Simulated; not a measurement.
# AcClO (P4/nmm): V_O, q = 0, part 2 of 2

Aim: the structure, spin and electronic states of V_O in AcClO (P4/nmm) with charge 0. The model is a cell of 48 host atoms with 1 O taken out.

Plane-wave PAW DFT, PBEsol and HSE06; relaxation and single points of a defect supercell.

So far. Step 3 (Single point): Under PBEsol at a 2×2×2 shifted mesh the largest force component on this structure is 0.02 eV/Å.

## 3. Single point (continued)

Level of this step: plane-wave PAW DFT, PBEsol; single point of a supercell; PAW set dft+soft_1.

States next to the filling edge at the first k-point, on the run's own zero (eigenstates.tsv). The participation number counts the atoms that a state is spread over, of 47; bands count from 0.

```tsv
spin	band	energy (eV)	occupation	participation	largest share on	share
both	263	9.143	2.00	21.5	O11	0.11
both	264	9.154	2.00	18.1	O11	0.13
both	265	9.196	2.00	10.9	O47	0.15
both	266	9.242	2.00	15.9	O41	0.11
both	267	9.246	2.00	10.1	O17	0.13
both	268	12.812	2.00	8.5	Ac20	0.17
both	269	14.135	0.00	39.8	Ac19	0.03
both	270	14.400	0.00	26.8	Ac20	0.08
both	271	14.707	0.00	27.6	Ac25	0.08
both	272	14.802	0.00	28.1	Ac25	0.08
both	273	14.810	0.00	21.9	Ac20	0.10
```

Under PBEsol at the first k-point of a 2×2×2 shifted mesh, the highest filled state is spread over 9 of 47 atoms, and the lowest empty one, 1.32 eV above it, is spread over 40 of 47 atoms.

Valence electrons by atom (Löwdin), nearest atoms first, with the excess over far atoms of the same element, which can also hold differences between inequivalent host sites (the log counts sites from 0):

```tsv
atom	distance from the centre (Å)	electrons	excess
Ac44	2.51	20.587	0.123
Ac37	2.51	20.588	0.124
Ac25	2.51	20.587	0.124
Ac20	2.52	20.587	0.123
O47	2.95	6.393	0.003
O36	2.95	6.393	0.003
O24	2.96	6.393	0.003
O12	2.96	6.393	0.003
```

## 4. Single point, HSE06

Exact exchange opens the gap and lessens the self-interaction that spreads bound carriers; this run is a single point, since a relaxation would cost many times more. This run also reports how far each state near the gap is spread.

The sampling is now one point at (¼, ¼, ¼).

The input, q0.hyb/input.yaml:

```yaml
crystal:
  checkpoint: "../q0.relax.run"
  host: checkpoint
basis:
  ecutwfc: 420
  xc_grid: 2
hamiltonian:
  xc: hse06
  pseudopotentials:
    kind: paw
    paw: { Cl: "soft_1/Cl.paw", O: "soft_1/O.paw" }
kpoints:
  mp_grid: { grid: [1, 1, 1], shift: [0.25, 0.25, 0.25] }
scf:
  occupations: { method: fixed }
  max_iter: 80
output:
  forces: true
  charged_corrections:
    epsilon: [4.22, 4.22, 4.09]
    static_epsilon: [15.22, 15.22, 10.58]
    defect_position: [0.5, 0.5, 0.5]
  eigenvalues: true
  eigenstates: { localisation: true }
  populations: true
checkpoint:
  read: "../q0.relax.run"
  write: "../q0.hyb.run"
  compress: false
  write_wavefunctions: false
  write_every: 100000
```

The run is started by

```sh
$ dft run input.yaml --threads 4 --pin off --max-ram 17899MiB --backend cpu --events-out ev --progress --plain --runs-dir out
```

Numbers of over 12 decimals in the logs are rounded to 6 here.

The program printed:

```text
[...]
Warning: kpoints.mp_grid.shift: disabling space-group detection — at a shift other than 0 and half a step a hybrid functional's run that is held to the crystal's symmetry can end above its lowest state, and by default nothing tells of it, so the full k-mesh [...]
[...]
Warning: checkpoint.read: hamiltonian.xc differs: saved pbesol, current hse06; the SCF iterates under this deck's functional from the saved state
[...]
exact exchange: scf.exx.singularity resolves to wigner_seitz, which cuts the screened interaction at the faces of the exchange supercell's Wigner-Seitz cell, so that each pair interacts once, at the shortest of its separations (the periodic images that this [...]
[...]
davidson cushion auto → on  (no smearing: the cushion is to keep the highest requested band from converging to the state above it; pin scf.eigensolver.cushion to override)
Crystal: 47 atoms, lattice volume = 997.409 Å³
[...]
atom  25  Ac     0.00777100     0.13662642     0.12089975
  [... 10 atoms left out ...]
  atom  36  O      0.03132711    -0.02891729     0.00123134
  atom  37  Ac    -0.00003769    -0.13513340     0.11926352
  [... 1 atom left out ...]
  atom  39  Cl     0.01779486     0.00267542    -0.05331799
  [... 4 atoms left out ...]
  atom  44  Ac    -0.13603527    -0.00936760    -0.12123478
  [... 1 atom left out ...]
  atom  46  Cl    -0.00127299     0.01475994     0.05228319
  atom  47  O      0.03338763     0.03556233    -0.00031756
  max |Σ_I F_I| component: 1.67e-6 eV/Å
--- Band table (eV) ---
[...]
--- Löwdin populations: 47 sites ---
  site symbol       q [e]
     0     Ac     20.3101
     1     Ac     20.3063
  [... 9 atoms left out ...]
    11      O      6.4844
  [... 7 atoms left out ...]
    19     Ac     20.4521
  [... 3 atoms left out ...]
    23      O      6.4830
    24     Ac     20.4528
  [... 10 atoms left out ...]
    35      O      6.4831
    36     Ac     20.4525
  [... 1 atom left out ...]
    38     Cl      7.1624
  [... 4 atoms left out ...]
    43     Ac     20.4526
  [... 1 atom left out ...]
    45     Cl      7.1624
    46      O      6.4844
  spilling = 0.001345 (of n_electrons = 538.000000)
[key lines of the parts left out:]
Free energy (F): -282482.320616 eV
Fermi energy:    12.759150 eV
```

The job ended after 18 min (4 threads of Arm Neoverse V1, shared host; peak memory 7.5 GiB; 70 min of CPU time).

Under HSE06 at one point at (¼, ¼, ¼) the largest force component on this structure is 0.14 eV/Å, so it isn't at rest in these settings.

Under HSE06 at one point at (¼, ¼, ¼), the highest filled state is spread over 8 of 47 atoms, and the lowest empty one, 2.05 eV above it, is spread over 40 of 47 atoms.

## 5. Outcome

| Property | Result |
| --- | --- |
| charge | 0 |
| total moment | none, the run has no spin polarisation |
| energy gained in the first finished relaxation of this state as set up | 0.54 eV, from the randomly displaced start |
| largest displacement from the ideal sites (PBEsol) | 0.06 Å |
| atoms nearest to the centre (PBEsol) | Ac 2.51, Ac 2.51, Ac 2.51, Ac 2.52, O 2.95, O 2.95, O 2.96, O 2.96 Å |
| highest filled state at the first k-point (PBEsol, 2×2×2 shifted mesh) | spread over 9 of 47 atoms |
| lowest empty state at the first k-point (PBEsol, 2×2×2 shifted mesh) | 1.32 eV above it, spread over 40 of 47 atoms |
| highest filled state at the first k-point (HSE06, one point at (¼, ¼, ¼)) | spread over 8 of 47 atoms |
| lowest empty state at the first k-point (HSE06, one point at (¼, ¼, ¼)) | 2.05 eV above it, spread over 40 of 47 atoms |

What this shows: At charge 0 the cell relaxes by 0.54 eV from its start (a figure that depends in part on that start) in its first finished relaxation; after the last one (PBEsol) atoms stand up to 0.06 Å from the ideal sites; at the first k-point (PBEsol, 2×2×2 shifted mesh) the highest filled state is spread over 9 of 47 atoms and the lowest empty one lies 1.32 eV above it. The energy fell by 0.540 eV from the randomly displaced start; against the sites as typed, Ac25 ends farthest off, by 0.06 Å, once the mean shift is taken out. Limits (PBEsol results): the images are only 8.4 Å apart; PBEsol makes the gap too small and tends to spread out bound carriers; spin–orbit coupling, which can matter with heavy atoms, is left out.

[Logs are printed without paths, hosts, clocks, repeated set-up lines and the standing remarks that a program may print on its own settings, such as how far it seeks lower states.]

[Hosts, paths, dates, database ids (printed as entryN), source tags and the programs' standing remarks are cut or masked in the printed files.]

[A defect's name tells the site on which it was built; relaxed atoms can leave that site.]

[For some hosts the program warned that the k-mesh of the response run may be too coarse for force constants and the static dielectric constant; such warnings are not shown here.]
